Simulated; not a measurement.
# Charge state −2 of V_Si in SiC (F-43m), part 2 of 2

Wanted: the geometry of V_Si at charge −2 in SiC (F-43m), and the states that it brings. We take a cell of 64 host atoms with 1 Si taken out.

Plane-wave PAW DFT, r2SCAN; relaxation and single points of a defect supercell at fixed charge in a uniform background.

So far: The structure; Geometry, r2SCAN.

## (3) Levels and charges at this geometry

Level of this step: plane-wave PAW DFT, r2SCAN; single point of a charged defect supercell on the structure relaxed with r2SCAN; PAW set soft_1.

Defect states can disperse in a cell of this size, so the energy is taken again at a 2×2×2 shifted mesh, on the relaxed structure. This run also reports how far each state near the gap is spread, and the spin density at the nuclei.

The sampling is now a 2×2×2 shifted mesh.

Input file qm2_M2.point/input.yaml:

```yaml
crystal:
  checkpoint: "../qm2_M2.relax.run"
  host: checkpoint
total_charge: -2
basis:
  ecutwfc: 500
  xc_grid: 2
hamiltonian:
  xc: r2scan
  pseudopotentials: { kind: paw, paw: { folder: soft_1 } }
kpoints:
  mp_grid: { grid: [2, 2, 2], shift: [0.5, 0.5, 0.5] }
magnetization:
  spin_polarized: true
  initial_magnetization: 2
  spin_locking: { lock_magnetization: hard }
scf:
  occupations: { method: fermi_dirac, width: 0.01 }
  max_iter: 100
output:
  forces: true
  eigenvalues: true
  charged_corrections:
    epsilon: 7.06
    static_epsilon: 10.43
    defect_position: [0.5, 0.5, 0.5]
  eigenstates: { localisation: true }
  populations: true
  efg: {}
checkpoint:
  read: "../qm2_M2.relax.run"
  write: "../qm2_M2.point.run"
  compress: false
  write_wavefunctions: false
  write_every: 100000
```

Command:

```bash
$ dft run input.yaml --threads 8 --pin off --max-ram 15073MiB --backend cpu --events-out ev --progress --plain --runs-dir out
```

Numbers of over 12 decimals in the logs are rounded to 6 here.

The program printed:

```text
[...]
Warning: the atoms were moved onto the symmetric positions of the space group found under crystal.symmetry.tolerance 1.0e-5 (fractional; [...]
[...]
Warning: checkpoint.read: the run can stay near the saved state's solution: 61 site(s) moved relative to the saved geometry (max |Δs| = 8.058e-6 fractional); [...]
crystal.checkpoint: the structure is that of <dir>, a `relax` run, at its step 7: its result, under r2scan at a charge of -2 e; 63 atoms read, 0 with a starting moment; crystal.structure_sha256 for this input is
[...]
Crystal: 63 atoms, lattice volume = 661.501 Å³
Basis set: ecut = 500 eV, 16831 PW (Γ), exchange–correlation on 128×128×128 points (8 copies of the dense FFT grid, shifted against one another)
Bands: 191, of which v1, the nominal top of the filled ones, is band 127 counted from 1 (126 counted from 0)
Symmetry: 6 space group operations
[...]
k-points: 2 of 8 (time reversal used)
[...]
Starting moments: Σ|m| = 2 μB on 63 of 63 sites; this step starts from the density that it was given
[...]
SCF iter  13: F=-27855.532903 eV  HF=-27855.532903 eV  |F-HF|=2.70e-9  |Δ(HF+E_count)|=   1.53e-8  Δρ=4.91e-7 (↑4.57e-7 ↓4.91e-7)  dr2=4.88e-9  dr2_τ=3.64e-11  dr2_m=1.24e-10  M=2.000 μB ∫|m|=2.300 μB  ethr=1.15e-11  ⟨swp⟩=3.8  Hψ=1694  notcnv=0
SCF 1 converged in 13 iterations: F = -27855.532903 eV  dr2 = 4.88e-9
[...]
this state was not tested for a lower state beside it, because the mixer in use, unlike msr1, does not test its closes by its own steps (another_mixer; see scf.mixing.algorithm and scf.lower_state_search)
SCF converged after 13 iterations
Magnetization: 2.0000 μB (128.0000 up, 126.0000 down)
Absolute magnetization: 2.3046 μB (∫|ρ↑−ρ↓|, with the PAW one-centre terms)
[...]
Per-site moments (μB) at R_I (Å): [(-5.2184794602070266e-5, 0.777771), (-0.000677007, 0.776962), (-0.000677007, 0.776962), [... 60 left out ...]
Free energy (F): -27855.532903 eV
[...]
Internal energy: -27855.532900 eV  (E = F + TS)
E sigma→0 (E₀):  -27855.532902 eV
Entropy (-TS):   -0.000003 eV (-0.000 meV/atom)
Fermi energy:    10.548097 (↑ 10.809643, ↓ 10.548097) eV
[...]
--- Forces (eV/Å), atoms counted from 1 ---
  atom   1  Si    -0.07512338    -0.07512338     0.07512338
  atom   2  Si    -0.17584185    -0.01266517     0.01266517
  [... 5 atoms left out ...]
  atom   8  C      0.02582431     0.02582431    -0.02582431
  [... 3 atoms left out ...]
  atom  12  Si    -0.27984073     0.49817822     0.27984073
  [... 6 atoms left out ...]
  atom  19  Si    -0.27984073    -0.27984073    -0.49817822
  [... 11 atoms left out ...]
  atom  31  C     -0.04642154    -0.00544615     0.00544615
  [... 2 atoms left out ...]
  atom  34  Si     0.49817822    -0.27984073     0.27984073
  [... 7 atoms left out ...]
  atom  42  Si     0.24369771    -0.04355968    -0.04235537
  [... 1 atom left out ...]
  atom  44  Si    -0.04355968     0.24369771    -0.04235537
  [... 1 atom left out ...]
  atom  46  C     -0.00544615    -0.00544615     0.04642154
  [... 4 atoms left out ...]
  atom  51  Si    -0.04355968     0.04235537    -0.24369771
  [... 1 atom left out ...]
  atom  53  C     -0.00544615    -0.04642154     0.00544615
  [... 10 atoms left out ...]
  max |Σ_I F_I| component: 2.11e-3 eV/Å
--- PAW observables at the nuclei: V_zz in 10²¹ V/m², potentials from the cell's mean, atoms counted from 1 ---
  [... 14 lines on atoms farther from the defect left out ...]
  atom   8  C  V_zz =    -0.288262   η = 0.0000   by run symmetry: allowed
            electrostatic potential = -419.387851 V   contact ρ = 866.223748 e/Å³   contact ρ_s (e/Å³): all electrons +0.292606, valence +0.422278
  [... 6 lines on atoms farther from the defect left out ...]
  atom  12  Si V_zz =    -3.421270   η = 0.0325   by run symmetry: allowed
[...]
atom  19  Si V_zz =    -3.421270   η = 0.0325   by run symmetry: allowed
[...]
atom  31  C  V_zz =    +1.394891   η = 0.0656   by run symmetry: allowed
[...]
atom  34  Si V_zz =    -3.421270   η = 0.0325   by run symmetry: allowed
[...]
atom  42  Si V_zz =    -2.178982   η = 0.3584   by run symmetry: allowed
[...]
atom  44  Si V_zz =    -2.178982   η = 0.3584   by run symmetry: allowed
[...]
atom  46  C  V_zz =    +1.394891   η = 0.0656   by run symmetry: allowed
[...]
atom  51  Si V_zz =    -2.178982   η = 0.3584   by run symmetry: allowed
[...]
atom  53  C  V_zz =    +1.394891   η = 0.0656   by run symmetry: allowed
[...]
--- Charged-cell corrections in eV (Makov–Payne, q = -2.000 e, ε = 7.060 of the electrons, 10.430 with the ions) ---
[...]
E_corr1          = +1.328327  (monopole, q²α_M/2εL)
  F Makov-Payne    = n/a  (the rows are of the electrons' constant alone; dft place-levels tells what screens the charge)
[...]
--- Band table (eV) ---
[...]
[... further k-points left out ...]
--- Löwdin populations: 63 sites ---
  site symbol       q [e]    m [muB]
     0     Si      2.9724    -0.0003
     1     Si      2.9720    -0.0028
  [... 5 atoms left out ...]
     7      C      5.0065     0.2144
  [... 3 atoms left out ...]
    11     Si      2.9586    -0.0097
  [... 6 atoms left out ...]
    18     Si      2.9586    -0.0097
  [... 11 atoms left out ...]
    30      C      4.8860     0.5212
  [... 2 atoms left out ...]
    33     Si      2.9586    -0.0097
  [... 7 atoms left out ...]
    41     Si      2.9625    -0.0174
  [... 1 atom left out ...]
    43     Si      2.9625    -0.0174
  [... 1 atom left out ...]
    45      C      4.8860     0.5212
  [... 4 atoms left out ...]
    50     Si      2.9625    -0.0174
  [... 1 atom left out ...]
    52      C      4.8860     0.5212
  [... 10 atoms left out ...]
  spilling = 0.010776 (of n_electrons = 254.000000)
```

Run time: 67 s. Hardware: 8 threads of Arm Neoverse N1, shared host; peak memory 3.3 GiB; 8.4 min of CPU time.

Under r2SCAN at a 2×2×2 shifted mesh the largest force component on this structure is 0.50 eV/Å, so it isn't at rest in these settings.

From eigenstates.tsv, first k-point; energies on the run's zero. The participation number counts the atoms that a state is spread over, of 63; bands count from 0.

```tsv
spin	band	energy (eV)	occupation	participation	largest share on	share
down	120	8.254	1.00	39.9	C39	0.05
down	121	8.409	1.00	43.1	C29	0.04
down	122	8.707	1.00	44.0	C60	0.04
down	123	8.707	1.00	44.0	C62	0.04
down	124	9.104	1.00	12.8	C8	0.14
down	125	10.121	1.00	5.2	C8	0.42
down	126	10.922	0.00	7.9	C31	0.25
down	127	10.922	0.00	7.9	C46	0.23
down	128	11.767	0.00	59.1	Si4	0.02
down	129	11.767	0.00	59.1	Si2	0.02
down	130	11.861	0.00	58.7	Si1	0.03
up	122	8.367	1.00	43.2	C29	0.04
up	123	8.653	1.00	41.5	C61	0.05
up	124	8.653	1.00	41.5	C62	0.05
up	125	9.507	1.00	3.4	C8	0.53
up	126	9.649	1.00	7.2	C53	0.31
up	127	9.649	1.00	7.2	C31	0.27
up	128	11.745	0.00	58.8	Si2	0.02
up	129	11.745	0.00	58.8	Si4	0.02
up	130	11.828	0.00	58.5	Si1	0.03
up	131	13.158	0.00	55.8	Si2	0.03
up	132	13.170	0.00	56.7	Si25	0.03
```

Under r2SCAN at the first k-point of a 2×2×2 shifted mesh, the highest filled state is spin down, spread over 5 of 63 atoms, and the lowest empty one, 0.80 eV above it, is spin down, spread over 8 of 63 atoms.

Valence electrons by atom (Löwdin), nearest atoms first, with the excess over far atoms of the same element, which can also hold differences between inequivalent host sites (the log counts sites from 0):

```tsv
atom	distance from the centre (Å)	electrons	excess
C8	2.02	5.007	0.020
C46	2.05	4.886	-0.101
C53	2.05	4.886	-0.101
C31	2.05	4.886	-0.101
Si34	3.03	2.959	-0.013
Si12	3.03	2.959	-0.013
Si19	3.03	2.959	-0.013
Si44	3.05	2.963	-0.009
```

The largest moments in the atoms' spheres: C46 0.28, C53 0.28, C31 0.28, C8 0.11, C54 0.02, C30 0.02 μB.

Contact couplings A = (2/3) μ0 ge μB gN μN ρs / (2S h), for each element's most abundant magnetic isotope:

```tsv
atom	isotope	distance from the centre (Å)	contact spin density (e/Å³)	A (MHz)
C31	13C	2.05	0.740	61.6
C46	13C	2.05	0.740	61.6
C53	13C	2.05	0.740	61.6
C8	13C	2.02	0.293	24.4
Si57	29Si	3.07	-0.189	12.4
Si58	29Si	3.07	-0.189	12.4
Si59	29Si	3.07	-0.189	12.4
Si27	29Si	3.05	-0.173	11.4
Si28	29Si	3.05	-0.173	11.4
Si42	29Si	3.05	-0.173	11.4
```

From the caveats of place-levels on the r2SCAN run of this state at a 2×2×2 shifted mesh, each cut to its opening words:

- charge −2 (2 μB): it parts from the run at its places by a charge that spreads by about 1.9 Å along one vector (1.5 Å or more is wide), by the spins about the atoms, where the [...]
- charge −2 (2 μB): a band-filling correction moves a carrier to the host's band edge, which changes its energy by -0.212 eV
- charge −2 (2 μB): its alignment with the host at atomic sites is doubtful: the mean over the far sites moves by -0.0548 eV from their farther parts to their nearer, more than [...]
- charge −2 (2 μB): the host's ions (past the first shell or, of a walk that freed a part, those that it held) aren't shown at rest: they stand up to 0.065 Å off their sites, 0.77 [...]
- charge −2 (2 μB): flagged: stability check not made

## (4) Results

```yaml
charge: −2
total_moment: 2.00 μB, locked in the input
energy_gained_in_the_first_finished_relaxation_of_this_state_as_set_up: 3.32 eV, from the randomly displaced start
largest_displacement_from_the_ideal_sites: 0.16 Å
atoms_nearest_to_the_centre: C 2.02, C 2.05, C 2.05, C 2.05, Si 3.03, Si 3.03, Si 3.03, Si 3.05, Si 3.05, Si 3.05, Si 3.05, Si 3.05, Si 3.05, Si 3.07 Å
highest_filled_state_at_the_first_k_point: spin down, spread over 5 of 63 atoms
lowest_empty_state_at_the_first_k_point: 0.80 eV above it, spin down, spread over 8 of 63 atoms
largest_moment_in_an_atom_s_sphere: 0.28 μB on C46; 2 others come within a tenth of that
```

What this shows: At charge −2 the cell relaxes by 3.32 eV from its start (a figure that depends in part on that start) in its first finished relaxation; after the last one (r2SCAN) atoms stand up to 0.16 Å from the ideal sites; at the first k-point the highest filled state is spread over 5 of 63 atoms and the lowest empty one lies 0.80 eV above it. place-levels (r2SCAN) holds charge −2 at 2 μB (lowest) and 0 μB (0.50 eV over the lowest), and puts (−1/−2) at 1.88 eV (with band filling) above the valence top, with a gap of 1.69 eV. The energy fell by 3.315 eV from the randomly displaced start; against the sites as typed, C46 ends farthest off, by 0.16 Å, once the mean shift is taken out. Against a neutral run at the same places, place-levels reads the difference in charge as wide (1.88 Å where it is widest against the cell, wide from 1.51 Å); the carrier so read can be that of either run. Under r2SCAN at a 2×2×2 shifted mesh, the place-levels run that reads this state adds a band-filling term of -0.21 eV, which it does where it finds carriers beyond a band edge of the host. Under r2SCAN the spin or a carrier reads as spread out; as far as it is, those hyperfine couplings shrink as the cell grows and aren't those of a centre alone. Keep in mind: the images are only 8.7 Å apart; r2SCAN makes the gap too small and tends to spread out bound carriers; force components of up to 0.50 eV/Å remain in a run at the final settings.

[Logs are printed without paths, hosts, clocks, repeated set-up lines and the standing remarks that a program may print on its own settings, such as how far it seeks lower states.]

[Hosts, paths, dates, database ids (printed as entryN), source tags and the programs' standing remarks are cut or masked in the printed files.]

[A defect's name tells the site on which it was built; relaxed atoms can leave that site.]

[For some hosts the program warned that the k-mesh of the response run may be too coarse for force constants and the static dielectric constant; such warnings are not shown here.]
